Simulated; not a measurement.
# Charge state +1 of B_Be in LiBeBO3 (P-1), part 3 of 3

How does the lattice of LiBeBO3 (P-1) respond to B_Be at charge +1, and which states lie at the filling edge? The model is a cell of 96 host atoms with 1 Be taken out and 1 B put in.

Plane-wave PAW DFT, PBEsol and r2SCAN; relaxation and single points of a defect supercell at fixed charge in a uniform background.

So far. Step 3 (Levels and charges at this geometry): Under PBEsol at the first k-point of a 2×2×2 shifted mesh, the highest filled state is spread over 27 of 96 atoms, and the lowest empty one, 6.17 eV above it, is spread over 28 of 96 atoms. Step 4 (Single point on the relaxed structure, r2SCAN): Under r2SCAN at one point at (¼, ¼, ¼), the highest filled state is spread over 27 of 96 atoms, and the lowest empty one, 7.01 eV above it, is spread over 37 of 96 atoms.

### Step 5. A twin run

Level of this step: plane-wave DFT, PBEsol; single point of a charged defect supercell on the structure relaxed with PBEsol, settings changed; PAW set soft_1.

The same structure is run with another model, to see what that does to the forces and levels; the change is named below.

qp1.try0/input.yaml

```yaml
crystal:
  lattice:
    - [9.23336091, -0.00552028, 0.00715278]
    - [4.5165288, 8.18576325, -0.05224799]
    - [3.58217563, 3.05502126, 10.71324605]
  atoms:
    - { symbol: Li, position: [0.36937819, 0.060757, 0.33230807] }
    - { symbol: Li, position: [0.1273492, 0.43801401, 0.16640782] }
[... 2 atom lines left out ...]
    - { symbol: B, position: [0.0252422, 0.21185448, 0.3834612] }
[... 12 atom lines left out ...]
    - { symbol: B, position: [0.46123747, 0.30253866, 0.61228484] }
[... 6 atom lines left out ...]
    - { symbol: Li, position: [0.36819326, 0.5694392, 0.32703985] }
[... 25 atom lines left out ...]
    - { symbol: B, position: [0.67575218, 0.36019051, 0.42689633] }
[... 1 atom line left out ...]
    - { symbol: B, position: [0.53719368, 0.19940118, 0.38871672] }
[... 3 atom lines left out ...]
    - { symbol: O, position: [0.56833914, 0.3443845, 0.36546807] }
[... 1 atom line left out ...]
    - { symbol: O, position: [0.8549389, 0.22561451, 0.41579318] }
[... 4 atom lines left out ...]
    - { symbol: Be, position: [0.82254785, 0.13453079, 0.57990377] }
[... 7 atom lines left out ...]
    - { symbol: O, position: [0.62888418, 0.29677235, 0.56855865] }
    - { symbol: Li, position: [0.8674769, 0.57205112, 0.32886435] }
[... 3 atom lines left out ...]
    - { symbol: B, position: [0.53449278, 0.69186975, 0.38823958] }
[... 1 atom line left out ...]
    - { symbol: O, position: [0.66502301, 0.53100262, 0.38746378] }
[... 16 atom lines left out ...]
    - { symbol: O, position: [0.62938604, 0.78936313, 0.57934308] }
  host:
    repeats: [2, 2, 2]
    atoms:
      - { symbol: Li, position: [0.74320248, 0.13002834, 0.66278072] }
      - { symbol: Li, position: [0.25679752, 0.86997166, 0.33721928] }
      # ... 10 more atoms of the perfect host
total_charge: 1
basis:
  ecutwfc: 420
  xc_grid: 2
hamiltonian:
  xc: pbesol
  dispersion: d3bjatm
  pseudopotentials: { kind: paw, paw: { folder: soft_1 }, xc_functional: pbe }
kpoints:
  mp_grid: { grid: [1, 1, 1], shift: [0.25, 0.25, 0.25] }
scf:
  occupations: { method: fixed }
  convergence: { dr2_threshold: 0.0001 }
  max_iter: 100
output:
  forces: true
  eigenvalues: true
  charged_corrections:
    epsilon: [[2.82, -0.01, -0.08], [-0.01, 2.88, -0.01], [-0.08, -0.01, 2.61]]
    static_epsilon: [[5.74, -0.09, 0.01], [-0.09, 5.74, 0.04], [0.01, 0.04, 6.81]]
    defect_position: [0.678543, 0.363654, 0.422026]
```

On the command line:

```console
$ dft run input.yaml --threads 4 --pin off --max-ram 7536MiB --backend cpu --events-out ev --progress --plain --runs-dir out
```

Numbers of over 12 decimals in the logs are rounded to 6 here.

The program printed:

```text
[...]
Warning: scf.convergence.dr2_threshold = 1e-4 eV is looser than this run's default, which is 1e-7 eV or tighter. The error in the forces grows as the threshold's square root, so leave the key out unless less accurate forces are enough
[...]
Crystal: 96 atoms, lattice volume = 811.361 Å³
Basis set: ecut = 420 eV, 15875 PW (Γ), exchange–correlation on 128×128×160 points (8 copies of the dense FFT grid, shifted against one another)
Bands: 304, of which v1, the nominal top of the filled ones, is band 208 counted from 1 (207 counted from 0)
Symmetry: 1 space group operations
[...]
k-points: 1
[...]
SCF iter   1: F=—  HF=-34282.763456 eV  |F-HF|=—  |Δ(HF+E_count)|=         —  Δρ=1.13e-1  dr2=9.83e1  ethr=3.10e-3  ⟨swp⟩=5.0  Hψ=1084  notcnv=0  defer=88
[...]
SCF iter   3: F=—  HF=-34256.489576 eV  |F-HF|=—  |Δ(HF+E_count)|=    1.84e0  Δρ=2.00e-2  dr2=3.11e0  ethr=2.56e-3  ⟨swp⟩=2.0  Hψ=281  notcnv=0  defer=30
automatic band count: iteration 3 solves 241 bands in place of 304: the levels show a gap, and the empty bands left out lie too high to hold charge; the band table lists the bands solved (type scf.n_extra_bands for more)
SCF iter   4: F=—  HF=-34255.968910 eV  |F-HF|=—  |Δ(HF+E_count)|=   5.21e-1  Δρ=3.58e-3  dr2=7.71e-2  ethr=7.48e-4  ⟨swp⟩=4.0  Hψ=429  notcnv=0  defer=31
[...]
SCF iter   8: F=-34255.997803 eV  HF=-34255.997804 eV  |F-HF|=7.34e-7  |Δ(HF+E_count)|=   4.78e-5  Δρ=5.29e-5  dr2=1.70e-5  ethr=2.40e-8  ⟨swp⟩=13.0  Hψ=1284  notcnv=0
SCF 1 converged in 8 iterations: F = -34255.997803 eV  dr2 = 1.70e-5
[...]
SCF converged after 8 iterations
Free energy (F): -34255.997803 eV
[...]
Internal energy: -34255.997803 eV  (E = F + TS)
E sigma→0 (E₀):  -34255.997803 eV
Fermi energy:    3.390399 eV
[...]
--- Forces (eV/Å), atoms counted from 1 ---
  atom   1  Li     0.00201639     0.00335108    -0.00189827
  atom   2  Li    -0.00352795     0.00097679    -0.00034985
  [... 2 atoms left out ...]
  atom   5  B      0.00691904     0.00498449    -0.00359221
  [... 12 atoms left out ...]
  atom  18  B     -0.00118208    -0.00209603     0.00867943
  [... 32 atoms left out ...]
  atom  51  B     -0.01245240    -0.00275298     0.00325701
  [... 1 atom left out ...]
  atom  53  B      0.00092191     0.00416233    -0.00174831
  [... 3 atoms left out ...]
  atom  57  O      0.00672616    -0.00747354    -0.01080179
  [... 1 atom left out ...]
  atom  59  O      0.00032222    -0.00340279    -0.00034958
  [... 4 atoms left out ...]
  atom  64  Be    -0.00145207     0.00736822     0.00715644
  [... 7 atoms left out ...]
  atom  72  O      0.01604696     0.00471577     0.00042237
  [... 4 atoms left out ...]
  atom  77  B     -0.00392373    -0.00712495    -0.00032974
  [... 1 atom left out ...]
  atom  79  O      0.00497554     0.00415914    -0.00677611
  [... 17 atoms left out ...]
  max |Σ_I F_I| component: 5.71e-4 eV/Å
[...]
--- Band table (eV) ---
[...]
```

Run time: 22 s. Hardware: 4 threads of Arm Neoverse V1, shared host; peak memory 1.5 GiB.

The run converged with other settings, drawn as a test and not checked for convergence; the results below rest on the first set.

What was changed: hamiltonian.dispersion = "d3bjatm" and scf.convergence.dr2_threshold = 0.0001.

From the caveats of place-levels on the PBEsol run of this state at a 2×2×2 shifted mesh, each cut to its opening words:

- charge +1: it parts from the run at its places by a charge that spreads by about 2.3 Å along one vector (1.4 Å or more is wide), by its potential at epsilon [[2.82, [...]
- charge +1: its displacements don't fall off away from the defect: farther atoms stand 0.031 Å off the host's places

### Step 6. What came out

| Item | Value |
| --- | --- |
| charge | +1 |
| total moment | none, the run has no spin polarisation |
| energy gained in the first finished relaxation of this state as set up | 3.78 eV, from the randomly displaced start |
| largest displacement from the ideal sites (PBEsol) | 0.17 Å |
| neighbours of B51 (PBEsol) | O 1.45, O 1.48, O 1.52, O 1.54, Be 2.33, B 2.54 Å |
| move of B51 off its site | 0.06 Å |
| highest filled state at the first k-point (PBEsol, 2×2×2 shifted mesh) | spread over 27 of 96 atoms |
| lowest empty state at the first k-point (PBEsol, 2×2×2 shifted mesh) | 6.17 eV above it, spread over 28 of 96 atoms |
| highest filled state at the first k-point (r2SCAN, one point at (¼, ¼, ¼)) | spread over 27 of 96 atoms |
| lowest empty state at the first k-point (r2SCAN, one point at (¼, ¼, ¼)) | 7.01 eV above it, spread over 37 of 96 atoms |

In words: At charge +1 the cell relaxes by 3.78 eV from its start (a figure that depends in part on that start) in its first finished relaxation; after the last one (PBEsol) atoms stand up to 0.17 Å from the ideal sites; at the first k-point (PBEsol, 2×2×2 shifted mesh) the highest filled state is spread over 27 of 96 atoms and the lowest empty one lies 6.17 eV above it. place-levels (PBEsol) holds charge +1 at 0 μB, and puts (+1/0) at 4.87 eV above the valence top, with a gap of 6.14 eV. The energy fell by 3.779 eV from the randomly displaced start; against the sites as typed, O79 ends farthest off, by 0.17 Å, once the mean shift is taken out. Against a neutral run at the same places, place-levels reads the difference in charge as wide (2.26 Å where it is widest against the cell, wide from 1.37 Å); the carrier so read can be that of either run. Keep in mind (PBEsol results): PBEsol makes the gap too small and tends to spread out bound carriers.

[Logs are printed without paths, hosts, clocks, repeated set-up lines and the standing remarks that a program may print on its own settings, such as how far it seeks lower states.]

[Hosts, paths, dates, database ids (printed as entryN), source tags and the programs' standing remarks are cut or masked in the printed files.]

[A defect's name tells the site on which it was built; relaxed atoms can leave that site.]

[For some hosts the program warned that the k-mesh of the response run may be too coarse for force constants and the static dielectric constant; such warnings are not shown here.]
